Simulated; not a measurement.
**Sr_i (8-fold void) in SrCl2 (Fm-3m), charge 0**

One charge state (0) of a self-interstitial in SrCl2 (Fm-3m), run in a cell of 54 host atoms with 1 Sr put in.

Main program and level: unnamed code; plane-wave PAW DFT, PBEsol; relaxation and single points of a defect supercell.

Most raw output is cut from this account.

## 1. Set-up

The cell holds 55 atoms: 19 Sr and 36 Cl. Its edges and angles: a = 9.769 Å, b = 14.653 Å, c = 14.653 Å, α = 60.0°, β = 60.0°, γ = 60.0°. It derives from SrCl2 (space group Fm-3m). Nearest the centre at fractional (0.250, 0.833, 0.167): Sr55 at 0.00 Å, Cl11 at 2.99 Å, Cl24 at 2.99 Å, Cl20 at 2.99 Å, Cl48 at 2.99 Å, Cl21 at 2.99 Å, Cl47 at 2.99 Å, Cl3 at 2.99 Å.

Known beforehand: the electronic dielectric constant, 3.02, and the static one, 7.80, from a response run on this crystal (DFPT, PBEsol) at that run's own cell.

The cell's shortest repeat is 9.8 Å.

## 2. Relaxing the atoms, PBEsol

Random displacements of about 0.05 Å break the site symmetry at the start, so that the relaxation can reach a distorted minimum if there is one. Forces are taken at one point at (¼, ¼, ¼).

Contents of q0.relax/input.yaml:

```yaml
crystal:
  lattice:
    - [0.0, 6.90765922, 6.90765922]
    - [10.36148883, 0.0, 10.36148883]
    - [10.36148883, 10.36148883, 0.0]
  atoms:
    - { symbol: Sr, position: [0.0, 0.0, 0.0] }
    - { symbol: Cl, position: [0.375, 0.25, 0.25] }
    - { symbol: Cl, position: [0.125, 0.08333333, 0.08333333] }
    - { symbol: Sr, position: [0.0, 0.0, 0.33333333] }
    - { symbol: Cl, position: [0.375, 0.25, 0.58333333] }
    - { symbol: Cl, position: [0.125, 0.08333333, 0.41666667] }
    - { symbol: Sr, position: [0.0, 0.0, 0.66666667] }
    - { symbol: Cl, position: [0.375, 0.25, 0.91666667] }
    - { symbol: Cl, position: [0.125, 0.08333333, 0.75] }
    - { symbol: Sr, position: [0.0, 0.33333333, 0.0] }
    - { symbol: Cl, position: [0.375, 0.58333333, 0.25] }
    - { symbol: Cl, position: [0.125, 0.41666667, 0.08333333] }
    - { symbol: Sr, position: [0.0, 0.33333333, 0.33333333] }
    - { symbol: Cl, position: [0.375, 0.58333333, 0.58333333] }
    - { symbol: Cl, position: [0.125, 0.41666667, 0.41666667] }
    - { symbol: Sr, position: [0.0, 0.33333333, 0.66666667] }
    - { symbol: Cl, position: [0.375, 0.58333333, 0.91666667] }
    - { symbol: Cl, position: [0.125, 0.41666667, 0.75] }
    - { symbol: Sr, position: [0.0, 0.66666667, 0.0] }
    - { symbol: Cl, position: [0.375, 0.91666667, 0.25] }
    - { symbol: Cl, position: [0.125, 0.75, 0.08333333] }
    - { symbol: Sr, position: [0.0, 0.66666667, 0.33333333] }
    - { symbol: Cl, position: [0.375, 0.91666667, 0.58333333] }
    - { symbol: Cl, position: [0.125, 0.75, 0.41666667] }
    - { symbol: Sr, position: [0.0, 0.66666667, 0.66666667] }
    - { symbol: Cl, position: [0.375, 0.91666667, 0.91666667] }
    - { symbol: Cl, position: [0.125, 0.75, 0.75] }
    - { symbol: Sr, position: [0.5, 0.0, 0.0] }
    - { symbol: Cl, position: [0.875, 0.25, 0.25] }
    - { symbol: Cl, position: [0.625, 0.08333333, 0.08333333] }
    - { symbol: Sr, position: [0.5, 0.0, 0.33333333] }
    - { symbol: Cl, position: [0.875, 0.25, 0.58333333] }
    - { symbol: Cl, position: [0.625, 0.08333333, 0.41666667] }
    - { symbol: Sr, position: [0.5, 0.0, 0.66666667] }
    - { symbol: Cl, position: [0.875, 0.25, 0.91666667] }
    - { symbol: Cl, position: [0.625, 0.08333333, 0.75] }
    - { symbol: Sr, position: [0.5, 0.33333333, 0.0] }
    - { symbol: Cl, position: [0.875, 0.58333333, 0.25] }
    - { symbol: Cl, position: [0.625, 0.41666667, 0.08333333] }
    - { symbol: Sr, position: [0.5, 0.33333333, 0.33333333] }
    - { symbol: Cl, position: [0.875, 0.58333333, 0.58333333] }
    - { symbol: Cl, position: [0.625, 0.41666667, 0.41666667] }
    - { symbol: Sr, position: [0.5, 0.33333333, 0.66666667] }
    - { symbol: Cl, position: [0.875, 0.58333333, 0.91666667] }
    - { symbol: Cl, position: [0.625, 0.41666667, 0.75] }
    - { symbol: Sr, position: [0.5, 0.66666667, 0.0] }
    - { symbol: Cl, position: [0.875, 0.91666667, 0.25] }
    - { symbol: Cl, position: [0.625, 0.75, 0.08333333] }
    - { symbol: Sr, position: [0.5, 0.66666667, 0.33333333] }
    - { symbol: Cl, position: [0.875, 0.91666667, 0.58333333] }
    - { symbol: Cl, position: [0.625, 0.75, 0.41666667] }
    - { symbol: Sr, position: [0.5, 0.66666667, 0.66666667] }
    - { symbol: Cl, position: [0.875, 0.91666667, 0.91666667] }
    - { symbol: Cl, position: [0.625, 0.75, 0.75] }
    - { symbol: Sr, position: [0.25, 0.833333, 0.166667] }
  host:
    repeats: [2, 3, 3]
    atoms:
      - { symbol: Sr, position: [0.0, 0.0, 0.0] }
      - { symbol: Cl, position: [0.75, 0.75, 0.75] }
      - { symbol: Cl, position: [0.25, 0.25, 0.25] }
basis:
  ecutwfc: 420
  xc_grid: 2
hamiltonian:
  xc: pbesol
kpoints:
  mp_grid: { grid: [1, 1, 1], shift: [0.25, 0.25, 0.25] }
scf:
  occupations: { method: fixed }
  max_iter: 60
output:
  forces: true
  charged_corrections:
    epsilon: 3.02
    static_epsilon: 7.8
    defect_position: [0.25, 0.833333, 0.166667]
relax:
  f_tol: 0.02
  max_steps: 80
  random_displacement: { amplitude: 0.05, seed: 1977 }
checkpoint:
  write: "../q0.relax.run"
  compress: false
  write_wavefunctions: true
  write_every: 100000
```

Launch:

```console
$ dft run input.yaml --threads 4 --pin off --max-ram 14131MiB --backend cpu --events-out ev --progress --plain --runs-dir out
```

The job ended after 1.9 min (4 threads of Arm Neoverse V2, shared host; peak memory 2.4 GiB; 7.1 min of CPU time).

Step by step:

```csv
step,energy less that of the first step (eV),largest force component (eV/Å)
1,0.0000,1.1931
2,-0.7495,0.1790
3,-0.8069,0.0661
4,-0.8136,0.0177
5,-0.8141,0.0045
```

The atoms that moved most (Å, from the sites as typed, ahead of the random displacement, the mean shift of all atoms taken out):

```csv
atom,dx,dy,dz,length
Sr4,0.168,-0.002,-0.001,0.168
Sr46,-0.167,0.002,0.003,0.167
Sr28,-0.002,-0.009,0.165,0.165
Sr1,0.002,-0.165,0.009,0.165
Sr22,0.004,0.008,-0.145,0.145
Sr49,-0.004,0.145,-0.008,0.145
Cl11,0.031,-0.038,0.038,0.062
Cl24,-0.031,-0.038,0.037,0.062
```

The largest force component ends at 0.0045 eV/Å, within the tolerance of 0.02 eV/Å. The energy fell by 0.81 eV, counted from the randomly displaced start.

Neighbours of Sr55 at the end:

```csv
atom,distance (Å)
Cl3,2.927
Cl26,2.928
Cl48,2.931
Cl20,2.932
Cl47,2.932
Cl21,2.932
Cl24,2.937
Cl11,2.938
```

## 3. Levels and charges at this geometry

The relaxed structure is kept and the sampling changed to a 2×2×2 shifted mesh. This run also reports how far each state near the gap is spread.

The sampling is now a 2×2×2 shifted mesh.

Contents of q0.point/input.yaml:

```yaml
crystal:
  checkpoint: "../q0.relax.run"
  host: checkpoint
basis:
  ecutwfc: 420
  xc_grid: 2
hamiltonian:
  xc: pbesol
kpoints:
  mp_grid: { grid: [2, 2, 2], shift: [0.5, 0.5, 0.5] }
scf:
  occupations: { method: fermi_dirac, width: 0.01 }
  max_iter: 60
output:
  forces: true
  eigenvalues: true
  charged_corrections:
    epsilon: 3.02
    static_epsilon: 7.8
    defect_position: [0.25, 0.833333, 0.166667]
  eigenstates: { localisation: true }
  populations: true
  band_densities: [{ bands: [v1, v1] }, { bands: [c1, c1] }]
  write_density: true
  write_potential: true
  volumetric_format: npy
  elf: true
checkpoint:
  read: "../q0.relax.run"
  write: "../q0.point.run"
  compress: false
  write_wavefunctions: false
  write_every: 100000
```

It took 3.4 min on 4 threads; peak memory 6.7 GiB; 13 min of CPU time.

Under PBEsol at a 2×2×2 shifted mesh the largest force component on this structure is 0.06 eV/Å.

States next to the filling edge at the first k-point, on the run's own zero (eigenstates.tsv). The participation number counts the atoms that a state is spread over, of 55; bands count from 0.

```csv
spin,band,energy (eV),occupation,participation,largest share on,share
both,216,3.277,2.00,28.4,Cl27,0.06
both,217,3.335,2.00,20.9,Cl5,0.09
both,218,3.414,2.00,34.8,Cl5,0.05
both,219,3.430,2.00,35.9,Cl27,0.04
both,220,8.570,0.73,12.9,Sr55,0.23
both,221,8.577,0.47,12.7,Sr55,0.23
both,222,9.013,0.00,54.3,Cl30,0.02
both,223,9.271,0.00,45.8,Sr4,0.04
both,224,9.280,0.00,46.6,Sr16,0.04
both,225,9.327,0.00,42.6,Sr22,0.04
both,226,9.385,0.00,47.0,Sr4,0.04
```

Löwdin populations of the atoms near the centre, and their excess over far atoms of the same element, which can also hold differences between inequivalent host sites (the log counts sites from 0):

```csv
atom,distance from the centre (Å),electrons,excess
Sr55,0.01,8.345,-0.015
Cl24,2.93,7.691,-0.021
Cl20,2.93,7.691,-0.021
Cl47,2.93,7.691,-0.021
Cl11,2.93,7.691,-0.021
Cl3,2.93,7.691,-0.021
Cl48,2.93,7.691,-0.021
Cl21,2.94,7.691,-0.021
```

Valence density in the ac plane at fractional y = 0.833, through the centre, with atoms of Sr within 0.45 Å of it. It is the smooth field of the valence electrons, not physical close to the nuclei.

Ten steps, logarithmic in the rise over the least value, from '_' (0.0 e/Å³) to '@' (2.5 e/Å³), each cell a mean:
```
--::::------::--==++****++==--::------::::--==++**++==
==--............--==******++--::..........::--++******
==--::..________..::--==++==--::..__________..--==++++
--::....____________..::::--::::..____________..::----
------::..____________..::------::..____________..::--
++++++==--..__________..--==++++++--::..________..::--
++******++--::....::....::==++****++==::::..::::..::--
--==++++++==--::--====------==++++++==--::--======----
--::--------::::==++****++==--::------::::--==******==
==--............--==******++--::..........::--++******
==--..__________..::--==++==--::..__________..--==++++
--::..______________..::------::..____________....::--
----::::..____________..::------::..____________..::--
++++++==--..__________..--==++++++==::..________..::--
++******++--::..........::==++****++==::..........::--
--==++**++==------====--------++++++==--::----====----
------====------==++****++--::::------::::--==++****++
++----====++==----++******++--::..........::--++******
====--++##@@@@%%**====++++++--::..__________..--==++++
------++%%@@@@@@@@##==--------::..____________..::::--
--==----++%%@@@@@@%%++------==--::..____________..::--
++**++++====**##%%##++--==++++**++--::..________..::--
==******++==----====------==******++==::..........::--
--==++++++==----========----==++++++==--::----====--::
```
Columns run along a (9.8 Å), rows up along c (14.7 Å). Atoms in or near the plane, at fractional coordinates: Sr at (0.25, 0.17).

ELF in the ac plane at fractional y = 0.833, through the centre, with atoms of Sr within 0.45 Å of it. It is the smooth field of the valence electrons, not physical close to the nuclei.

Ten even steps from '0' (0.00) to '9' (0.84), each cell a mean:
```
202453014899741135410279996
730000002699985100000158999
752000000256775300000024678
110000000001111000000000112
322100000001123221000000012
888741000001478875200000026
799973001210158998520121003
268984113664113799620257631
212453014899741145420279996
730010003799985100100158999
641000000357775300000014677
110000000001111000000000011
322100000001223221000000012
888741000001478885300000026
799973001110258998620011003
268984113664113788620156531
212332114899741134410269986
620122112699985100000158999
620489973146775300000014677
110398358611111000000000011
332138758940123211000000012
888632478730268875200000026
799973001100158998510011003
258984113554114798620256531
```
Columns run along a (9.8 Å), rows up along c (14.7 Å). Atoms in or near the plane, at fractional coordinates: Sr at (0.25, 0.17).

Electrostatic potential energy in the ac plane at fractional y = 0.833, through the centre, with atoms of Sr within 0.45 Å of it. With pseudopotentials it is smooth inside the atoms' cores, unlike the true potential.

Values in eV, 13 rows by 16 columns, each cell a mean:
```
 9 10 10 10 10  8  4  6  9 10 10 10 10  8  4  6
 9 10 10 10 10 10  9  8  9 10 10 10 10 10  8  7
 9  9 10 10 10 10 10  9  9  9 10 10 10 10 10  9
 7  4  7  9 10 10 10  9  7  4  7  9 10 10 10  9
 9  9  9  9 10  8  6  8  9  9  8  9 10  8  5  8
 9 10 10 10 10  9  7  6  9 10 10 10 10  9  7  6
 9 10 10 10 10 10 10 10  9 10 10 10 10 10 10 10
 7  5  8 10 10 10 10  9  7  5  8 10 10 10 10  9
 9  6  6  9  9  8  8  9  9  7  7  9 10  8  8  9
 8  6  3  3  5  7  4  5  9 10 10 10 10  9  5  5
 9  6 -1 -2 -2  0  6  8  9 10 10 10 10 10 10  9
 7  6  5  1 -1 -2  3  7  7  7  9 10 10 10 10  9
 8  5  6  8  8  6  7  9  7  5  7  9 10  9  9  9
```
Columns run along a (9.8 Å; values clipped at the 3rd and 97th percentile), rows up along c (14.7 Å). Atoms in or near the plane, at fractional coordinates: Sr at (0.25, 0.17).

## 4. One more run at this charge

The first relaxation is repeated from another random start, with a change in its input.

Contents of q0.try0/input.yaml:

```yaml
crystal:
  lattice:
    - [0.0, 6.90765922, 6.90765922]
    - [10.36148883, 0.0, 10.36148883]
    - [10.36148883, 10.36148883, 0.0]
  atoms:
    - { symbol: Sr, position: [0.0, 0.0, 0.0] }
    - { symbol: Cl, position: [0.375, 0.25, 0.25] }
    - { symbol: Cl, position: [0.125, 0.08333333, 0.08333333] }
    - { symbol: Sr, position: [0.0, 0.0, 0.33333333] }
[... 6 atom lines left out ...]
    - { symbol: Cl, position: [0.375, 0.58333333, 0.25] }
[... 8 atom lines left out ...]
    - { symbol: Cl, position: [0.375, 0.91666667, 0.25] }
    - { symbol: Cl, position: [0.125, 0.75, 0.08333333] }
    - { symbol: Sr, position: [0.0, 0.66666667, 0.33333333] }
[... 1 atom line left out ...]
    - { symbol: Cl, position: [0.125, 0.75, 0.41666667] }
[... 1 atom line left out ...]
    - { symbol: Cl, position: [0.375, 0.91666667, 0.91666667] }
[... 20 atom lines left out ...]
    - { symbol: Cl, position: [0.875, 0.91666667, 0.25] }
    - { symbol: Cl, position: [0.625, 0.75, 0.08333333] }
    - { symbol: Sr, position: [0.5, 0.66666667, 0.33333333] }
[... 5 atom lines left out ...]
    - { symbol: Sr, position: [0.25, 0.833333, 0.166667] }
  host:
    repeats: [2, 3, 3]
    atoms:
      - { symbol: Sr, position: [0.0, 0.0, 0.0] }
      - { symbol: Cl, position: [0.75, 0.75, 0.75] }
      - { symbol: Cl, position: [0.25, 0.25, 0.25] }
basis:
  ecutwfc: 420
  xc_grid: 2
hamiltonian:
  xc: pbesol
kpoints:
  mp_grid: { grid: [1, 1, 1], shift: [0.25, 0.25, 0.25] }
scf:
  occupations: { method: fixed }
  max_iter: 60
output:
  forces: true
  charged_corrections:
    epsilon: 3.02
    static_epsilon: 7.8
    defect_position: [0.25, 0.833333, 0.166667]
relax:
  f_tol: 0.02
  max_steps: 40
  random_displacement: { amplitude: 0.1, seed: 2076 }
```

It took 95 s on 4 threads; peak memory 2.3 GiB.

The change under test: another random start. Keys that steer the run, such as step limits, occupations and the start, can differ too, as the input shows.

The steps of the relaxation:

```csv
step,energy less that of the first step (eV),largest force component (eV/Å)
1,0.0000,1.1245
2,-1.1942,0.2308
3,-1.3821,0.0344
4,-1.3844,0.0171
```

The atoms that moved most (Å, from the sites as typed, ahead of the random displacement, the mean shift of all atoms taken out):

```csv
atom,dx,dy,dz,length
Sr4,0.170,-0.002,-0.001,0.170
Sr46,-0.169,0.002,0.000,0.169
Sr49,-0.003,0.166,-0.009,0.166
Sr22,0.002,0.010,-0.165,0.166
Sr1,0.004,-0.144,0.009,0.144
Sr28,-0.004,-0.009,0.143,0.144
Cl3,-0.031,0.037,-0.039,0.062
Cl26,0.030,0.038,-0.037,0.061
```

With the change (another random start) the relaxation ends 0.000 eV above the first, level with it.

From the caveats of place-levels on the PBEsol run of this state at a 2×2×2 shifted mesh, each cut to its opening words:

- charge 0: its alignment with the host at atomic sites is doubtful: the mean over the far sites moves by -0.0940 eV from their farther parts to their nearer, more than [...]

The relaxation ends 25 meV an atom lower than the displaced start, with a largest force component of 0.017 eV/Å.

## 5. Summary of results

```json
{
  "charge": "0",
  "total moment": "none, the run has no spin polarisation",
  "energy over the lowest state of this charge, uncorrected": "0.21 eV",
  "energy gained in the first finished relaxation of this state as set up": "0.81 eV, from the start as set up",
  "largest displacement from the places given at the start": "0.17 Å",
  "neighbours of Sr55": "Cl 2.93, Cl 2.93, Cl 2.93, Cl 2.93, Cl 2.93, Cl 2.93, Cl 2.94, Cl 2.94 Å",
  "states at the filling edge": "filled in part"
}
```

In words: At charge 0 the cell relaxes by 0.81 eV from its start (a figure that depends in part on that start) in its first finished relaxation; after the last one (PBEsol) atoms stand up to 0.17 Å from the places given at the start. place-levels (PBEsol) holds charge 0 at 2 μB (lowest) and 0 μB (0.21 eV over the lowest), and puts (+1/0) at 4.63 eV and (0/−1) at 5.33 eV (with band filling) above the valence top, with a gap of 5.25 eV. Another run of this charge, with another spin or start, lies 0.21 eV lower under PBEsol at a 2×2×2 shifted mesh, so this is not the ground state. The energy fell by 0.814 eV from the randomly displaced start; against the sites as typed, Sr4 ends farthest off, by 0.17 Å, once the mean shift is taken out. Under PBEsol at a 2×2×2 shifted mesh, some levels at the filling edge are filled in part, under a smearing of 0.01 eV. With the change (another random start) the relaxation ends 0.000 eV above the first, level with it. Keep in mind: PBEsol makes the gap too small and tends to spread out bound carriers.

[Logs are printed without paths, hosts, clocks, repeated set-up lines and the standing remarks that a program may print on its own settings, such as how far it seeks lower states.]

[Hosts, paths, dates, database ids (printed as entryN), source tags and the programs' standing remarks are cut or masked in the printed files.]

[A defect's name tells the site on which it was built; relaxed atoms can leave that site.]

[For some hosts the program warned that the k-mesh of the response run may be too coarse for force constants and the static dielectric constant; such warnings are not shown here.]
